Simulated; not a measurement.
**Moving the knobs of a GW run on BAs (F-43m)**

A base run on BAs (F-43m), then changed inputs.

Main program and level: unnamed code; G0W0 on PBE, plane waves, PAW.

**1. The starting structure**

The structure is cubic, space group F-43m (No. 216). Conventional cell: a = 4.777 Å, b = 4.777 Å, c = 4.777 Å, α = 90.00°, β = 90.00°, γ = 90.00°. Nearest to B lie 4 As at 2.07 Å. Nearest to As lie 4 B at 2.07 Å. Farther neighbours are not listed.

The cell and positions come from the Crystallography Open Database and are kept as given unless a step says otherwise. The default PAW set here is soft_2. Its files were made with PBE.

**2. The base run: 4×4×4 mesh, 81 empty bands, screening to 120 eV**

G0W0 replaces the xc potential by the self-energy, built once from these orbitals. Only a window of levels is corrected, while the sums run over the empty bands that the input names.

The input, input.yaml:

```yaml
crystal:
  lattice:
    - [0.0, 2.3885, 2.3885]
    - [2.3885, 0.0, 2.3885]
    - [2.3885, 2.3885, 0.0]
  atoms:
    - { symbol: B, position: [0.0, 0.0, 0.0] }
    - { symbol: As, position: [0.25, 0.25, 0.25] }
kpoints:
  mp_grid: { grid: [4, 4, 4] }
hamiltonian:
  xc: pbe
scf:
  occupations: { method: fixed }
gw:
  n_empty_bands: 81
  ecut_chi: 120
  qp_bands: [v2, c2]
  qp_kpoints: band_edges
  screening: { model: contour_deformation }
```

On the command line:

```console
$ dft run input.yaml --threads 3 --pin off --max-ram 92160MiB --backend cuda --events-out ev --progress --plain --runs-dir out --devices 1 --max-vram 13GiB  # rebuilt from the run's record
```

Numbers of over 12 decimals in the logs are rounded to 6 here.

Output:

```text
GPUs: using 1 of 1 available (devices: 1).
Engine: dft, x86_64-unknown-linux-gnu
Pseudopotentials: kind: paw
Pseudopotential: B, paw, valence charge 3, recommended cutoff 420 eV (normal), B.paw
Pseudopotential: As, paw, valence charge 15, recommended cutoff 420 eV (normal), As.paw
Functional definition: PBE
  parameter kappa = 0.804
  parameter beta = 0.066725
  exchange = pbe_x(kappa = kappa, mu = beta*pi^2/3)
  correlation = pbe_c(beta = beta)
device memory: the entry about to start is reckoned to put 0.7 GiB on a device that reports 45.9 GiB free (of which the cap on the GPU budget leaves the run 13.0 GiB)
GPU FFT provider: cuFFT
GPU libraries: cuBLAS 13.8.2, cuFFT 12.4.0, cuSOLVER 12.3.4
Crystal: 2 atoms, lattice volume = 27.252 Å³
Basis set: ecut = 420 eV, 531 PW (Γ)
Bands: 13, of which v1, the nominal top of the filled ones, is band 9 counted from 1 (8 counted from 0)
Symmetry: 24 space group operations
Space group: F-43m (ITA 216), of the structure as read, at distance tolerance 3.0e-5 Å
k-points: 8 of 64 (time reversal used)
Non-local potential: B, projectors of the file, l = 0: 2, l = 1: 2, l = 2: 1
Non-local potential: As, projectors of the file, l = 0: 2, l = 1: 2, l = 2: 3, l = 3: 1
PAW form: soft (Blöchl's): semilocal exchange-correlation on the pseudo side does not see the compensation charge
PAW one-centre angular grid: B, 110 points (default); XC on 64 Gauss nodes
PAW one-centre angular grid: As, 590 points (default); XC on 64 Gauss nodes
Initial density: superposition of atomic densities (neutral atoms: chi_scale 0, normalization atom), corrected by the library's trained network
Initial wavefunctions: pseudopotential atomic-orbital guess
GPU buffer pool allocated for 13824 grid points (all kernels)
GPU transforms: local potential and band sums: pruned to the plane-wave sphere, on 24×24×24
Functional: x = pbe(κ = 0.804, μ = 0.219515), c = pbe(β = 0.066725)
SCF iter   1: F=—  HF=-5011.922563 eV  |F-HF|=—  |Δ(HF+E_count)|=         —  Δρ=2.45e-3  dr2=1.97e-3  ethr=1.77e-3  ⟨swp⟩=4.2  Hψ=509  notcnv=0  defer=10
preconditioner: auto → none  [insulator: Δε(μ)=1.443 eV  Ē_g=12.317 eV  n_scr=8 (ndim 8)  ℏωp=20.1 eV  f_vac=0.001  ε∞_Penn≈3.7]
SCF iter   2: F=—  HF=-5011.922089 eV  |F-HF|=—  |Δ(HF+E_count)|=   4.74e-4  Δρ=1.02e-3  dr2=2.77e-4  ethr=1.09e-5  ⟨swp⟩=2.0  Hψ=195  notcnv=0  defer=13
SCF iter   3: F=—  HF=-5011.922120 eV  |F-HF|=—  |Δ(HF+E_count)|=   3.11e-5  Δρ=1.54e-4  dr2=5.02e-6  ethr=1.54e-6  ⟨swp⟩=2.9  Hψ=188  notcnv=0  defer=13
SCF iter   4: F=—  HF=-5011.922122 eV  |F-HF|=—  |Δ(HF+E_count)|=   1.60e-6  Δρ=6.84e-5  dr2=8.78e-7  ethr=2.79e-8  ⟨swp⟩=2.0  Hψ=176  notcnv=0
SCF iter   5: F=—  HF=-5011.922122 eV  |F-HF|=—  |Δ(HF+E_count)|=   6.60e-7  Δρ=2.61e-5  dr2=1.31e-7  ethr=4.88e-9  ⟨swp⟩=3.0  Hψ=178  notcnv=0
[...]
E_nonlocal   = -657.979644
  E_hartree    = 940.833377
  E_xc         = -111.461893
  E_vxc        = -117.709533  (∫ρ·V_xc dr)
  E_paw        = -1915.426943  (= ΣΔE_a)
  E_vpaw       = 226.733026  (= ΣTr[D̂ρ^β])
  E_aug_tail   = 0.000007  (compensation charges beyond the density's cutoff)
  E_ewald      = -1725.774997
  E_smearing   = -0.000000  (= −TS)
  E_closure    = 0.000000  (closes the sum)
  Σ components = -5011.922122   (vs F -5011.922122, Δ=0.00e0)
--- Band table (eV; the first three rows and the last of 8) ---
  k-point 0: bands = [... 5 lower, -4.2503, 11.1650, 11.1650, 11.1650, 14.4294, 14.4294, 14.4294, 15.8417]
  k-point 1: bands = [... 5 lower, -3.2481, 6.2221, 10.0135, 10.0135, 14.2240, 15.8104, 15.8104, 19.0706]
  k-point 2: bands = [... 5 lower, -1.3782, 2.3751, 9.3407, 9.3407, 13.8497, 15.9413, 15.9413, 20.0424]
  k-point 7: bands = [... 5 lower, 0.0929, 3.1083, 5.6692, 5.9669, 16.4228, 17.1040, 17.9663, 18.1978]
--- G₀W₀: contour deformation, 7 samples at zero and on the imaginary axis and 2 off it, 64 q-points, 81 empty bands' worth ---
  eigenvalues of the whole cell's RPA ε∞ on this k-mesh (on a slab, of 1 + 4πα/V) = 14.1920, 14.1920, 14.1920; static W/v taken at q = 0 is 0.070462
  bands read: the sum over 90 bands ends inside a degenerate multiplet in 2 slots, whose members it reads at an even weight; the widest, k=1: bands 90 to 91 (counted from 1) at 1/2 each
  gw.qp_kpoints: band_edges: 5 of 8 stored k-points solved, in 1 pass; an edge of the gap read off the rows below is read off those points alone
    valence top: of the k-points left out ik 5 came nearest to being solved in a further pass, in band 9 (counted from 1, as in the quasiparticle table): it holds the edge there only if its correction is more favourable than any solved in that band by at least 1.971 eV; those differ by 0.195 eV
    conduction bottom: of the k-points left out ik 4 came nearest to being solved in a further pass, in band 10 (counted from 1, as in the quasiparticle table): it holds the edge there only if its correction is more favourable than any solved in that band by at least 0.962 eV; those differ by 0.317 eV
    ik  band        ε_KS         Σx   Σc(E_QP)       V_xc       Z   E_QP_lin       E_QP  E_QP is
     0     8     11.1650   -16.7736     1.2617   -15.0612  0.7939    10.7130    10.7143  root
     0     9     11.1650   -16.7736     1.2617   -15.0612  0.7939    10.7130    10.7143  root
     0    10     14.4294    -8.9709    -4.5038   -13.8000  0.7939    14.7556    14.7546  root
     0    11     14.4294    -8.9709    -4.5038   -13.8000  0.7939    14.7556    14.7546  root
     1     8     10.0135   -16.7245     1.5699   -14.6552  0.7894     9.5122     9.5141  root
     1     9     10.0135   -16.7245     1.5699   -14.6552  0.7894     9.5122     9.5141  root
     1    10     14.2240    -9.5538    -4.7558   -14.6551  0.7885    14.5708    14.5696  root
     1    11     15.8104    -8.6118    -4.9158   -13.8816  0.7884    16.1647    16.1644  root
[...]
6     8      7.0803   -17.0069     2.6576   -13.7037  0.7651     6.4295     6.4348  root
     6     9      7.0803   -17.0069     2.6576   -13.7037  0.7651     6.4295     6.4348  root
     6    10     12.5872    -7.7640    -4.2210   -12.0140  0.8039    12.6162    12.6162  root
     6    11     12.6001    -7.4698    -4.3194   -11.9164  0.8082    12.7274    12.7272  root
[key lines of the parts left out:]
SCF converged after 6 iterations
Free energy (F): -5011.922122 eV
Fermi energy:    11.165030 eV
```

Run time: 2.6 s. Hardware: 1 × NVIDIA H100 80GB HBM3 (shared by 6 runs) with 3 threads of AMD EPYC 7R13 (Zen 3), shared host; peak memory 1 GiB; 3.7 s of CPU time.

This step gave:

- bands summed: 90
- RPA ε∞ on this mesh (eigenvalues): 14.19, 14.19, 14.19
- plane waves in the screening matrix: 65
- q-points in the mesh: 64
- G0W0 gap on the mesh: 1.902 eV
- k of the valence top: 0, 0, 0
- k of the conduction bottom: 0, -0.5, -0.5
- starting gap on the mesh: 1.422 eV
- Z at the valence top: 0.7939
- Z at the conduction bottom: 0.8039
- least direct G0W0 gap on the computed points: 4.040 eV

The gap on the mesh goes from 1.42 eV to 1.90 eV, a correction of +0.48 eV. Between the two edge states, bare exchange in place of the xc potential would open the gap by 5.96 eV, and correlation takes back 5.48 eV.

**3. Variant: fewer bands**

Changes to input.yaml since step 2:

```diff
@@ -15,4 +15,4 @@
 gw:
-  n_empty_bands: 81
-  ecut_chi: 120
+  n_empty_bands: 12
+  ecut_chi: 100
   qp_bands: [v2, c2]
```

Output:

```text
GPUs: using 1 of 1 available (devices: 1).
[...]
GPU FFT provider: cuFFT
GPU libraries: cuBLAS 13.8.2, cuFFT 12.4.0, cuSOLVER 12.3.4
Crystal: 2 atoms, lattice volume = 27.252 Å³
Basis set: ecut = 420 eV, 531 PW (Γ)
Bands: 13, of which v1, the nominal top of the filled ones, is band 9 counted from 1 (8 counted from 0)
[... 1 set-up line as in the run before ...]
[...]
k-points: 8 of 64 (time reversal used)
[...]
GPU buffer pool allocated for 13824 grid points (all kernels)
[...]
SCF iter   1: F=—  HF=-5011.922563 eV  |F-HF|=—  |Δ(HF+E_count)|=         —  Δρ=2.45e-3  dr2=1.97e-3  ethr=1.77e-3  ⟨swp⟩=4.2  Hψ=509  notcnv=0  defer=10
[...]
SCF iter   6: F=-5011.922122 eV  HF=-5011.922122 eV  |F-HF|=7.55e-9  |Δ(HF+E_count)|=   1.27e-7  Δρ=5.12e-6  dr2=4.25e-9  ethr=5.56e-10  ⟨swp⟩=4.0  Hψ=392  notcnv=0
SCF 1 converged in 6 iterations: F = -5011.922122 eV  dr2 = 4.25e-9
[...]
NSCF: frozen V_eff on 8 k-points
[...]
G₀W₀ screening: q 1/8
[... further progress lines ...]
[...]
SCF converged after 6 iterations
Free energy (F): -5011.922122 eV
[...]
Internal energy: -5011.922122 eV  (E = F + TS)
E sigma→0 (E₀):  -5011.922122 eV
Fermi energy:    11.165030 eV
[...]
--- Band table (eV; the first three rows and the last of 8) ---
  k-point 0: bands = [... 5 lower, -4.2503, 11.1650, 11.1650, 11.1650, 14.4294, 14.4294, 14.4294, 15.8417]
  k-point 1: bands = [... 5 lower, -3.2481, 6.2221, 10.0135, 10.0135, 14.2240, 15.8104, 15.8104, 19.0706]
  k-point 2: bands = [... 5 lower, -1.3782, 2.3751, 9.3407, 9.3407, 13.8497, 15.9413, 15.9413, 20.0424]
  k-point 7: bands = [... 5 lower, 0.0929, 3.1083, 5.6692, 5.9669, 16.4228, 17.1040, 17.9663, 18.1978]
[...]
0     8     11.1650   -16.7736     2.0955   -15.0612  0.8004    11.5473    11.5481  root
     0     9     11.1650   -16.7736     2.0955   -15.0612  0.8004    11.5473    11.5481  root
     0    10     14.4294    -8.9709    -3.6571   -13.8000  0.8003    15.6152    15.6013  root
     0    11     14.4294    -8.9709    -3.6571   -13.8000  0.8003    15.6152    15.6013  root
     1     8     10.0135   -16.7245     2.3534   -14.6552  0.7950    10.2970    10.2976  root
     1     9     10.0135   -16.7245     2.3534   -14.6552  0.7950    10.2970    10.2976  root
     1    10     14.2240    -9.5538    -3.9266   -14.6551  0.7942    15.4132    15.3987  root
     1    11     15.8104    -8.6118    -4.0386   -13.8816  0.7914    17.0552    17.0415  root
[...]
6     8      7.0803   -17.0069     3.3160   -13.7037  0.7676     7.0932     7.0932  root
     6     9      7.0803   -17.0069     3.3160   -13.7037  0.7676     7.0932     7.0932  root
     6    10     12.5872    -7.7640    -3.5512   -12.0140  0.8086    13.2899    13.2861  root
     6    11     12.6001    -7.4698    -3.6162   -11.9164  0.8134    13.4358    13.4304  root
```

The job ended after 4.6 s (1 × NVIDIA H100 80GB HBM3 (shared by 6 runs) with 3 threads; peak memory 0.99 GiB; 3 s of CPU time).

Against the base:

```tsv
setting	base	variant
empty bands	81	12
screening cutoff (eV)	120	100
```

```tsv
quantity	variant	base
starting gap on the mesh	1.422	1.422
G0W0 gap on the mesh	1.738	1.902
least direct G0W0 gap on the computed points	4.053	4.040
Z at the valence top	0.800	0.794
Z at the conduction bottom	0.809	0.804
```

**4. Variant: starting point**

This step: G0W0 on LDA, plane waves, PAW.

Changes to input.yaml since step 3:

```diff
@@ -11,3 +11,3 @@
 hamiltonian:
-  xc: pbe
+  xc: lda
 scf:
@@ -15,3 +15,3 @@
 gw:
-  n_empty_bands: 12
+  n_empty_bands: 61
   ecut_chi: 100
```

Output:

```text
GPUs: using 1 of 1 available (devices: 1).
[...]
GPU FFT provider: cuFFT
GPU libraries: cuBLAS 13.8.2, cuFFT 12.4.0, cuSOLVER 12.3.4
Crystal: 2 atoms, lattice volume = 27.252 Å³
Basis set: ecut = 420 eV, 531 PW (Γ)
Bands: 13, of which v1, the nominal top of the filled ones, is band 9 counted from 1 (8 counted from 0)
[... 1 set-up line as in the run before ...]
[...]
k-points: 8 of 64 (time reversal used)
[...]
GPU buffer pool allocated for 13824 grid points (all kernels)
[...]
SCF iter   1: F=—  HF=-4923.344626 eV  |F-HF|=—  |Δ(HF+E_count)|=         —  Δρ=6.80e-3  dr2=1.25e-2  ethr=1.77e-3  ⟨swp⟩=4.4  Hψ=509  notcnv=0  defer=11
[...]
SCF iter   6: F=-4923.339795 eV  HF=-4923.339795 eV  |F-HF|=5.82e-11  |Δ(HF+E_count)|=   1.44e-8  Δρ=1.97e-6  dr2=4.10e-10  ethr=5.56e-10  ⟨swp⟩=3.1  Hψ=351  notcnv=0
SCF 1 converged in 6 iterations: F = -4923.339795 eV  dr2 = 4.10e-10
[...]
G₀W₀ screening: q 1/8
[... further progress lines ...]
[...]
SCF converged after 6 iterations
Free energy (F): -4923.339795 eV
[...]
Internal energy: -4923.339795 eV  (E = F + TS)
E sigma→0 (E₀):  -4923.339795 eV
Fermi energy:    10.879959 eV
[...]
--- Band table (eV; the first three rows and the last of 8) ---
  k-point 0: bands = [... 5 lower, -4.5261, 10.8800, 10.8800, 10.8800, 14.1156, 14.1156, 14.1156, 15.5258]
  k-point 1: bands = [... 5 lower, -3.5282, 5.9492, 9.7309, 9.7309, 13.9024, 15.4900, 15.4900, 18.6818]
  k-point 2: bands = [... 5 lower, -1.6747, 2.1209, 9.0607, 9.0607, 13.5423, 15.6225, 15.6225, 19.5734]
  k-point 7: bands = [... 5 lower, -0.2468, 2.9506, 5.3641, 5.6643, 16.0624, 16.7287, 17.5602, 17.9118]
[...]
0     8     10.8800   -16.7837     1.2963   -15.3510  0.7936    10.7434    10.7435  root
     0     9     10.8800   -16.7837     1.2963   -15.3510  0.7936    10.7434    10.7435  root
     0    10     14.1156    -9.0069    -4.4980   -14.1394  0.7931    14.7539    14.7502  root
     0    11     14.1156    -9.0069    -4.4980   -14.1394  0.7931    14.7539    14.7502  root
     1     8      9.7309   -16.7351     1.5989   -14.9447  0.7890     9.5392     9.5394  root
     1     9      9.7309   -16.7351     1.5989   -14.9447  0.7890     9.5392     9.5394  root
     1    10     13.9024    -9.5558    -4.7297   -14.9292  0.7875    14.5510    14.5462  root
     1    11     15.4900    -8.6471    -4.9154   -14.2265  0.7901    16.1609    16.1539  root
[...]
6     8      6.8000   -17.0145     2.6680   -13.9882  0.7666     6.4395     6.4417  root
     6     9      6.8000   -17.0145     2.6680   -13.9882  0.7666     6.4395     6.4417  root
     6    10     12.1947    -7.4631    -4.3183   -12.2577  0.8079    12.6726    12.6710  root
     6    11     12.2842    -7.7744    -4.2259   -12.2996  0.8031    12.5841    12.5834  root
```

The job ended after 6.2 s (1 × NVIDIA H100 80GB HBM3 (shared by 6 runs) with 3 threads; peak memory 0.99 GiB).

The G0W0 gap on the mesh is 1.840 eV.

Against the base:

```tsv
setting	base	variant
start	PBE	LDA
empty bands	81	61
screening cutoff (eV)	120	100
```

```tsv
quantity	variant	base
starting gap on the mesh	1.315	1.422
G0W0 gap on the mesh	1.840	1.902
least direct G0W0 gap on the computed points	4.007	4.040
Z at the valence top	0.794	0.794
Z at the conduction bottom	0.803	0.804
```

**5. What came out**

| Item | Value |
| --- | --- |
| base | 1.90 eV, 2.6 s |
| fewer bands | 1.74 eV, 4.6 s |
| starting point | 1.84 eV, 6.2 s |

In words: Fewer bands: the gap moves by −0.16 eV; such settings are too crude to quote. The variant differs from the base in empty bands and screening cutoff together, so the change can't be laid to one of them. Starting point: the gap moves by −0.06 eV and the time by a factor of 2.3. The variant differs from the base in start, empty bands and screening cutoff together, so the change can't be laid to one of them. All runs here use a coarse mesh and modest cutoffs; they test settings and are not final values. The 4×4×4 mesh is coarse for this cell (its supercell is 14 Å along the shortest edge). The RPA ε∞ on it, from the PBE start, is 14.19; such meshes misread the long-range screening, most where the gap is narrow. The many-body steps are scalar-relativistic: spin-orbit coupling is not in them.

[Paths, hosts, dates, memory and timing lines, banners, echoed tables and standing remarks are left out of the program output.]

[Logs are printed without paths, hosts, clocks, repeated set-up lines and the standing remarks that a program may print on its own settings, such as how far it seeks lower states.]

[Runs of the session that timed out or met a known fault of the program may be left out.]

[Cells called generated may have been cut or substituted from an entry of the Crystallography Open Database or the Materials Project.]

[Hosts, paths, dates, database ids (printed as entryN), source tags and the programs' standing remarks are cut or masked in the printed files.]
